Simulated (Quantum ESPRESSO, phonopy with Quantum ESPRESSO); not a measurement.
# PmS (Fm-3m): two roads to the force constants

Aim: phonons of PmS (Fm-3m) by perturbation theory and by displaced supercells.

Method: DFT PBE, scalar-relativistic, plane waves, PseudoDojo norm-conserving, 4f in core pseudopotentials, in Quantum ESPRESSO 7.5.

Most raw output is cut from this account.

### 1. Set-up

It takes space group Fm-3m (No. 225, cubic). Conventional cell: a = 5.697 Å, b = 5.697 Å, c = 5.697 Å, α = 90.00°, β = 90.00°, γ = 90.00°. Nearest to Pm lie 6 S at 2.85 Å. S has 6 Pm at 2.85 Å nearest. Farther neighbours and most contacts between anions are not listed.

### 2. A first look

Before anything dear is run, a loose run with smearing shows whether this is a metal and how far the cell is from rest.

probe.in reads:

```
&CONTROL
  calculation = 'scf'
  prefix      = 'x'
  outdir      = './tmp'
  pseudo_dir  = './pseudo'
  tprnfor     = .true.
  tstress     = .true.
  verbosity   = 'high'
/
&SYSTEM
  ibrav       = 2
  celldm(1)   = 10.76568016
  nat         = 2
  ntyp        = 2
  ecutwfc     = 44.0
  occupations = 'smearing'
  smearing    = 'gaussian'
  degauss     = 0.01
/
&ELECTRONS
  conv_thr         = 1.0d-07
  mixing_beta      = 0.7
  electron_maxstep = 100
/
ATOMIC_SPECIES
 Pm    144.9128  Pm.upf
 S      32.0600  S.upf
ATOMIC_POSITIONS crystal
 Pm     0.000000000   0.000000000   0.000000000
 S      0.500000000   0.500000000   0.500000000
K_POINTS automatic
 6 6 6 0 0 0
```

On the command line:

```sh
> OMP_NUM_THREADS=1 mpirun -n 4 pw.x -nk 4 -in probe.in > probe.out
```

Elapsed: 2.6 s, on 4 MPI ranks of Intel Xeon Platinum 8488C (Sapphire Rapids), shared host.

Read from the output:

| Item | Value |
| --- | --- |
| volume per atom | 23.11 Å³ |
| pressure | -0.1400 GPa |
| gap on the k-mesh | 0 eV |

No gap opens on this mesh, so smearing is kept; the start stands at -0.14 GPa.

### 3. Relaxation

Frequencies change by per cents with a per cent of volume, so the structure is first brought to rest at this level of theory.

relax.in reads:

```
&CONTROL
  calculation   = 'vc-relax'
  prefix        = 'x'
  outdir        = './tmp'
  pseudo_dir    = './pseudo'
  tprnfor       = .true.
  tstress       = .true.
  forc_conv_thr = 2.0d-05
  etot_conv_thr = 1.0d-07
  nstep         = 40
/
&SYSTEM
  ibrav       = 2
  celldm(1)   = 10.76568016
  nat         = 2
  ntyp        = 2
  ecutwfc     = 44.0
  occupations = 'smearing'
  smearing    = 'mv'
  degauss     = 0.02
/
&ELECTRONS
  conv_thr         = 1.0d-11
  mixing_beta      = 0.7
  electron_maxstep = 100
/
&IONS
/
&CELL
  press_conv_thr = 0.1
/
ATOMIC_SPECIES
 Pm    144.9128  Pm.upf
 S      32.0600  S.upf
ATOMIC_POSITIONS crystal
 Pm     0.000000000   0.000000000   0.000000000
 S      0.500000000   0.500000000   0.500000000
K_POINTS automatic
 10 10 10 0 0 0
```

On the command line:

```sh
> OMP_NUM_THREADS=1 mpirun -n 4 pw.x -nk 4 -in relax.in > relax.out
```

Wall time 14 s (4 MPI ranks).

Little changed from the start: no atom moved by 0.005 Å and no cell edge by 0.1 %.

The last row of the table of steps is pw.x's closing run on a basis chosen anew for the final cell, so its energy can jump.

Read from the output:

- volume per atom: 23.10 Å³
- pressure: -0.002 GPa

### 4. Self-consistent run for the response

The response is built on this ground state, so it is converged far tighter than an energy would need. Smearing stays on, as the first look found no gap above 0.3 eV.

scf.in reads:

```
&CONTROL
  calculation = 'scf'
  prefix      = 'x'
  outdir      = './tmp'
  pseudo_dir  = './pseudo'
  tprnfor     = .true.
  tstress     = .true.
/
&SYSTEM
  ibrav       = 2
  celldm(1)   = 10.76403312
  nat         = 2
  ntyp        = 2
  ecutwfc     = 44.0
  occupations = 'smearing'
  smearing    = 'mv'
  degauss     = 0.02
/
&ELECTRONS
  conv_thr         = 1.0d-12
  mixing_beta      = 0.7
  electron_maxstep = 100
/
ATOMIC_SPECIES
 Pm    144.9128  Pm.upf
 S      32.0600  S.upf
ATOMIC_POSITIONS crystal
 Pm     0.000000000   0.000000000   0.000000000
 S      0.500000000   0.500000000   0.500000000
K_POINTS automatic
 10 10 10 0 0 0
```

On the command line:

```sh
> OMP_NUM_THREADS=1 mpirun -n 4 pw.x -nk 4 -in scf.in > scf.out
```

It took 5.8 s on 4 MPI ranks.

The cell stands at -0.002 GPa, close enough for phonons.

### 5. Phonons on a q mesh

Linear response treats each wavevector in the unit cell, with no supercell; the 2×2×2 mesh fixes the range of the force constants to be had.

ph.in reads:

```
phonons
&INPUTPH
  prefix       = 'x'
  outdir       = './tmp'
  fildyn       = 'x.dyn'
  tr2_ph       = 1.0d-18
  alpha_mix(1) = 0.4
  nmix_ph      = 8
  ldisp        = .true.
  nq1          = 2
  nq2          = 2
  nq3          = 2
/
```

On the command line:

```sh
> OMP_NUM_THREADS=1 mpirun -n 4 ph.x -nk 4 -in ph.in > ph.out
```

The job ended after 4.3 min (4 MPI ranks).

This step gave:

```yaml
largest_acoustic_frequency_at_the_zone_centre_before_the_sum_rule: -0.3 cm⁻¹
highest_optical_zone_centre_mode_no_lo_to_term: 258.7 cm⁻¹
lowest_optical_zone_centre_mode: 258.7 cm⁻¹
lowest_mode_on_the_q_mesh_acoustic_ones_at_the_zone_centre_apart: 62.1 cm⁻¹
```

Frequencies (cm⁻¹) at each irreducible wavevector; negative means imaginary. Frequencies by wavevector:

```
q (fractions)  star  mode 1  mode 2  mode 3  mode 4  mode 5  mode 6
        0 0 0     1    -0.3    -0.3    -0.3   258.7   258.7   258.7
     0 0 -0.5     4    62.1   101.5   101.5   258.4   258.4     271
  0 -0.5 -0.5     3   77.23   77.23   81.29   255.1   255.1   259.2
```

The acoustic modes at Γ come out as far as 0.3 cm⁻¹ from zero, where they should vanish, a small numerical error.

### 6. Fourier transform to real space

The dynamical matrices of the mesh are Fourier-transformed to force constants in real space.

q2r.in reads:

```
&INPUT
  fildyn = 'x.dyn'
  zasr   = 'simple'
  flfrc  = 'x.fc'
/
```

On the command line:

```sh
> q2r.x < q2r.in > q2r.out
```

Run time: 0.63 s. Hardware: 1 thread.

### 7. Interpolated phonon bands

From the force constants any wavevector is cheap; points of the mesh come back as solved, but for the sum rule and, in polar crystals, the LO-TO term at Γ; the rest is interpolation.

matdyn.in reads:

```
&INPUT
  asr              = 'simple'
  flfrc            = 'x.fc'
  flfrq            = 'x.freq'
  flvec            = 'x.modes'
  q_in_band_form   = .true.
  q_in_cryst_coord = .true.
/
8
  0.0000000   0.0000000   0.0000000  12  ! GAMMA
 -0.0000000   0.5000000   0.5000000  12  ! X
 -0.0000000   0.6250000   0.3750000   1  ! U
 -0.3750000   0.3750000   0.0000000  12  ! K
  0.0000000   0.0000000   0.0000000  12  ! GAMMA
  0.0000000   0.5000000   0.0000000  12  ! L
 -0.2500000   0.5000000   0.2500000  12  ! W
 -0.0000000   0.5000000   0.5000000   1  ! X
```

On the command line:

```sh
> matdyn.x -in matdyn.in > matdyn.out
```

The job ended after 0.63 s (1 thread).

Read from the output:

| Property | Result |
| --- | --- |
| lowest frequency on the path | 0 cm⁻¹ |
| mean frequency | 169.3 cm⁻¹ |
| widest gap in the phonon spectrum | 109, 248.1 cm⁻¹ |
| Debye temperature (second moment) | 357 K |
| logarithmic mean frequency | 140.9 cm⁻¹ |

Matdyn.x, sum rule simple. Phonon branches along the path, in cm⁻¹:

```
    point  branch 1  branch 2  branch 3  branch 4  branch 5  branch 6
        Γ         0         0         0       259       259       259
  halfway        48        48       103       249       262       262
        X        77        77        81       255       255       259
  halfway        79        80        83       255       256       261
        U        73        86        96       254       257       264
jump to K        73        86        96       254       257       264
  halfway        42        78        98       252       259       267
        Γ         0         0         0       259       259       259
  halfway        53        74        74       258       258       263
        L        62       102       102       258       258       271
  halfway        70        89       104       254       261       266
        W        73        73       108       248       263       263
  halfway        75        78        94       252       259       262
        X        77        77        81       255       255       259
```

Lowest modes at the softest wavevector of the mesh; phase exp(i q.(R + tau)). Modes at q = (0.000, 0.000, 0.500), with each element's share of the kinetic energy:

```
mode  frequency (cm⁻¹)  Pm %  S %
   1              62.1   100    0
   2             101.5   100    0
   3             101.5   100    0
   4             258.4     0  100
   5             258.4     0  100
   6             271.0     0  100
```

Displacements in mode 1 (62.1 cm⁻¹), the largest set to 1, in the home cell:
```
Pm1  1.00 -1.00  1.00
S2   0.00  0.00  0.00
```

Displacements in mode 4 (258.4 cm⁻¹), the largest set to 1, in the home cell (x, y, z of the real part, then of the imaginary part):
```
Pm1  0.00  0.00  0.00  0.00  0.00  0.00
S2  -0.24  0.76  1.00 -0.04 -0.02  0.01
```

Force constants by pair (phonopy on the run's constants); pairs near half the supercell's span include their periodic images. Pair force constants, by row:

```
atom  neighbour  distance (Å)  third of the trace (eV/Å²)  along the pair's line (eV/Å²)
 Pm1     itself             0                        5.61                              –
 Pm1          S         2.848                      -1.025                         -2.606
 Pm1         Pm         4.028                     -0.0685                         0.5312
 Pm1          S         4.933                     -0.1553                        -0.1553
 Pm1         Pm         5.696                       1.264                          1.264
  S2     itself             0                       7.476                              –
  S2         Pm         2.848                      -1.025                         -2.606
  S2          S         4.028                     -0.0589                         -0.222
  S2         Pm         4.933                     -0.1553                        -0.1553
  S2          S         5.696                     -0.6598                        -0.6598
```

Harmonic mean-square displacement, third of the trace. Mean-square displacements:

```
T (K)  Pm1 U_eq (Å²)  S2 U_eq (Å²)
    0        0.00151       0.00243
  100        0.00349       0.00351
  300        0.00975       0.00779
  600        0.01936       0.01497
```

Mode patterns, pair constants, displacements and means over the zone were worked out by phonopy from the force constants of q2r.x.

All branches are real along the path.

### 8. Sums over the zone

Sums over the zone need many more wavevectors than were solved, so the interpolation is sampled on a dense mesh.

matdyn.in reads:

```
&INPUT
  asr    = 'simple'
  flfrc  = 'x.fc'
  dos    = .true.
  fldos  = 'x.dos'
  nk1    = 14
  nk2    = 14
  nk3    = 14
  deltaE = 1.0
/
```

On the command line:

```sh
> matdyn.x -in matdyn.in > matdyn.out
```

Wall time 2.5 s (1 thread).

This step gave:

- share of modes beyond 3i cm⁻¹ on the dense interpolated mesh: 0
- zero-point energy per atom: 31.8 meV
- heat capacity at 300 K: 23.27 J/(mol atoms K)
- vibrational entropy at 300 K: 35.28 J/(mol atoms K)

The phonon density of states has structure finer than the step of the table below, so its rows give means over 10 cm⁻¹, whole bins alone (the curve runs from 0 to 271 cm⁻¹). Peaks (cm⁻¹: height): total 102.0: 0.108, 252.0: 0.204, 260.0: 0.667; Pm 72.0: 0.0572, 87.0: 0.0682, 102.0: 0.106, 260.0: 0.0330; S 252.0: 0.200, 260.0: 0.634.

Tetrahedra. The phonon density of states by wavenumber; means over each step; values in 1/cm⁻¹/cell:

```
wavenumber (cm⁻¹)    total       Pm        S
               10   1.3e-4   1.0e-4   2.2e-5
               20  0.00166  0.00139   2.8e-4
               30  0.00391  0.00332   5.9e-4
               40  0.00854  0.00741  0.00113
               50   0.0169   0.0151  0.00186
               60   0.0366   0.0337  0.00281
               70   0.0558   0.0513  0.00451
               80   0.0497   0.0460  0.00365
               90   0.0474   0.0453  0.00204
              100   0.0665   0.0650  0.00143
              110   0.0143   0.0141   1.4e-4
              120        0        0        0
              130        0        0        0
              140        0        0        0
              150        0        0        0
              160        0        0        0
              170        0        0        0
              180        0        0        0
              190        0        0        0
              200        0        0        0
              210        0        0        0
              220        0        0        0
              230        0        0        0
              240        0        0        0
              250   0.0789  0.00250   0.0764
              260    0.185   0.0130    0.172
```

Harmonic thermodynamic functions per atom, summed over the density of states scaled to three modes an atom; melting is ignored. Thermodynamic functions:

```
T (K)  F_vib (meV/atom)  S (J/mol-atom/K)  C_V (J/mol-atom/K)
    0              31.8                 0                   0
   50             30.96             5.038               8.444
  100             26.21             13.18               15.39
  200               5.4             26.17               21.48
  300            -26.69             35.28               23.27
  400            -66.94             42.09               23.97
  500            -113.4             47.47               24.31
  600              -165             51.93                24.5
  700            -220.8             55.71               24.62
  800            -280.3                59               24.69
  900              -343             61.92               24.75
 1000            -408.6             64.53               24.78
```

At 300 K the heat capacity has reached 93 % of the Dulong-Petit value.

### 9. Zone-centre analysis

A rigid shift of the crystal must cost nothing, but grids and finite bases break this; the acoustic sum rule is imposed before the matrix is diagonalised again.

dynmat.in reads:

```
&INPUT
  fildyn = 'x.dyn1'
  asr    = 'simple'
  fileig = 'dynmat.eig'
/
```

On the command line:

```sh
> dynmat.x -in dynmat.in > dynmat.out
```

Wall time 0.6 s (1 thread).

Unit eigenvectors of the mass-weighted matrix after the sum rule; no LO-TO term. Modes at Γ, with each element's share of the kinetic energy:

```
mode  frequency (cm⁻¹)  symmetry  Pm %  S %
   1               0.0  acoustic    82   18
   2               0.0  acoustic    82   18
   3               0.0  acoustic    82   18
   4             258.7       T1u    18   82
   5             258.7       T1u    18   82
   6             258.7       T1u    18   82
```

Displacements in mode 6 (258.7 cm⁻¹), the largest set to 1:
```
Pm1 -0.22  0.00  0.00
S2   1.00  0.00  0.00
```

The rule moves no optical mode by more than 0.1 cm⁻¹.

### 10. Sum rules set otherwise: a sum rule for molecules or wires on a crystal

This rule also removes rotations, which suits wires and not a crystal; it is tried to see the harm.

dynmat.in reads:

```
&INPUT
  fildyn = 'x.dyn1'
  asr    = 'one-dim'
  fileig = 'dynmat.eig'
/
```

On the command line:

```sh
> dynmat.x -in dynmat.in > dynmat.out
```

The job ended after 0.6 s (1 thread).

The program raised no error, yet the settings are not those of a careful run.

The fault: a sum rule for molecules or wires on a crystal; 1 optical mode is projected out to zero frequency, as if it were a rotation.

For a crystal the rule has to be 'simple' or 'crystal'.

Zone-centre frequencies as printed; negative means imaginary. Modes:

```
mode  frequency (cm⁻¹)
   1                 0
   2                 0
   3                 0
   4                 0
   5             258.7
   6             258.7
```

### 11. The dispersion under another sum rule (asr no)

The sum rule corrects the force constants themselves, so it can shift branches at any wavevector, low ones most.

matdyn.in reads:

```
&INPUT
  asr              = 'no'
  flfrc            = 'x.fc'
  flfrq            = 'x.freq'
  flvec            = 'x.modes'
  q_in_band_form   = .true.
  q_in_cryst_coord = .true.
/
8
  0.0000000   0.0000000   0.0000000   8  ! GAMMA
 -0.0000000   0.5000000   0.5000000   8  ! X
 -0.0000000   0.6250000   0.3750000   1  ! U
 -0.3750000   0.3750000   0.0000000   8  ! K
  0.0000000   0.0000000   0.0000000   8  ! GAMMA
  0.0000000   0.5000000   0.0000000   8  ! L
 -0.2500000   0.5000000   0.2500000   8  ! W
 -0.0000000   0.5000000   0.5000000   1  ! X
```

On the command line:

```sh
> matdyn.x -in matdyn.in > matdyn.out
```

It took 0.61 s on 1 thread.

Read from the output:

- lowest frequency on the path: -0.3006 cm⁻¹

At the labelled points the branches move by no more than 0.4 cm⁻¹.

### 12. Forces on displaced supercells

Forces on all atoms of a supercell with one atom moved give a row of the force constants; symmetry keeps the number of cells small.

phonopy's generate_displacements, with the cell and distance of the script printed below, gave the displaced supercells; each was written as a pw.x input.

disp-001.in reads:

```
&CONTROL
  calculation = 'scf'
  prefix      = 'x'
  outdir      = './tmp'
  pseudo_dir  = './pseudo'
  tprnfor     = .true.
/
&SYSTEM
  ibrav       = 0
  nat         = 16
  ntyp        = 2
  ecutwfc     = 44.0
  occupations = 'smearing'
  smearing    = 'mv'
  degauss     = 0.02
/
&ELECTRONS
  conv_thr         = 1.0d-10
  mixing_beta      = 0.7
  electron_maxstep = 100
/
ATOMIC_SPECIES
 Pm    144.9128  Pm.upf
 S      32.0600  S.upf
CELL_PARAMETERS angstrom
    -5.696081024    0.000000000    5.696081024
     0.000000000    5.696081024    5.696081024
    -5.696081024    5.696081024    0.000000000
ATOMIC_POSITIONS crystal
 Pm     0.002482783   0.000000000   0.000000000
 Pm     0.500000000   0.000000000   0.000000000
 Pm     0.000000000   0.500000000   0.000000000
 Pm     0.500000000   0.500000000   0.000000000
 Pm     0.000000000   0.000000000   0.500000000
 Pm     0.500000000   0.000000000   0.500000000
 Pm     0.000000000   0.500000000   0.500000000
 Pm     0.500000000   0.500000000   0.500000000
 S      0.250000000   0.250000000   0.250000000
 S      0.750000000   0.250000000   0.250000000
 S      0.250000000   0.750000000   0.250000000
 S      0.750000000   0.750000000   0.250000000
 S      0.250000000   0.250000000   0.750000000
 S      0.750000000   0.250000000   0.750000000
 S      0.250000000   0.750000000   0.750000000
 S      0.750000000   0.750000000   0.750000000
K_POINTS automatic
 5 5 5 0 0 0
```

On the command line:

```sh
> OMP_NUM_THREADS=1 pw.x -in disp-001.in > disp-001.out
```

Wall time 16 min (1 thread).

### 13. Forces on displaced supercells

disp-002.in, as its differences from disp-001.in of step 12:

```diff
@@ -29,3 +29,3 @@
 ATOMIC_POSITIONS crystal
- Pm     0.002482783   0.000000000   0.000000000
+ Pm     0.000000000   0.000000000   0.000000000
  Pm     0.500000000   0.000000000   0.000000000
@@ -37,3 +37,3 @@
  Pm     0.500000000   0.500000000   0.500000000
- S      0.250000000   0.250000000   0.250000000
+ S      0.252482783   0.250000000   0.250000000
  S      0.750000000   0.250000000   0.250000000
```

On the command line:

```sh
> OMP_NUM_THREADS=1 pw.x -in disp-002.in > disp-002.out
```

Elapsed: 17 min, on 1 thread.

[end of part 1 of 2]

[Host names and launcher messages were left out of these logs when they were recorded.]

[Logs are printed without paths, hosts, clocks, repeated set-up lines and the standing remarks that a program may print on its own settings, such as how far it seeks lower states.]

[Hosts, paths, dates, database ids (printed as entryN), source tags and the programs' standing remarks are cut or masked in the printed files.]
